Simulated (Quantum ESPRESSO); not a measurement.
## KFeF3: energy over the lowest, no spin polarisation against volume, fitted and tested on a withheld row

System: KFeF3, 1 K, 1 Fe and 3 F in the cell, space group Pm-3m. From the study “KFeF3: magnetism against volume”.

Method: PBE with U = 4.5 eV on Fe d; plane waves with GBRV 1.5 PBE potentials (Quantum ESPRESSO 7.5). Settings shared by all rows: cutoff 544.23 eV, fermi-dirac occupations, smearing width 0.05 eV.

The table, with one value held back:

```csv
volume (factor),"energy over the lowest, no spin polarisation (meV an atom)"
0.92,165.91
0.96,165.13
1,?
1.04,193.48
1.08,218.20
```

What energy over the lowest, no spin polarisation should the row at volume = 1 factor hold? Fit a suitable law to the other rows.

**Law.** Energy against volume follows the Birch–Murnaghan form, which is a polynomial in the Eulerian strain: second order (which fixes B′ at 4), a parabola in t = (V/1)^(−2/3) − 1. In symbols, E = c0 + c1 t + c2 t², with energy over the lowest, no spin polarisation in meV an atom.

**Fit.** Least squares on 4 rows gives c0 = 175.099, c1 = -536.271 and c2 = 6546.82.

```csv
volume (factor),t,computed,fit,computed − fit
0.92,0.057162,165.91,165.836,0.074
0.96,0.027588,165.13,165.287,-0.157
1.04,-0.025808,193.48,193.300,0.180
1.08,-0.050013,218.20,218.296,-0.096
```

The slope vanishes at t = 0.04096, so the minimum lies at V = 1 × (1 + t)^(−3/2) = 0.9416. That is the minimum of this magnetic state alone.

**Prediction.** At volume = 1 factor, t = 0, so the law predicts 175.099 meV an atom. The computed value is 175.46 meV an atom, 0.361 above the prediction. The row lies between fitted rows, so this is an interpolation.

Wall times in the study that this comes from, which may hold more runs than are used here (Quantum ESPRESSO's pw.x, SCF, KFeF3, cutoff 544.2 eV), all on 2 MPI ranks of AMD EPYC 7R43 (Zen 3), shared host:

| level | atoms | k-mesh | runs | wall time |
| --- | --- | --- | --- | --- |
| PBE+U, spin-polarised | 5 | 6×6×6 | 5 | 25 to 29 s each |
| PBE+U, spin-polarised | 10 | 3×6×6 | 5 | 93 s to 1.8 min each |
| PBE+U | 5 | 6×6×6 | 5 | 14 to 18 s each |

[Logs and program files are shortened in this print: banners, set-up blocks, solver, clock and traceback lines can be left out without a mark of their own.]

[Logs are printed without paths, hosts, clocks, repeated set-up lines and the standing remarks that a program may print on its own settings, such as how far it seeks lower states.]

[Hosts, paths, dates, database ids (printed as entryN), source tags and the programs' standing remarks are cut or masked in the printed files.]

[Where a cell is said to come from a database of computed structures, the database is the Materials Project.]
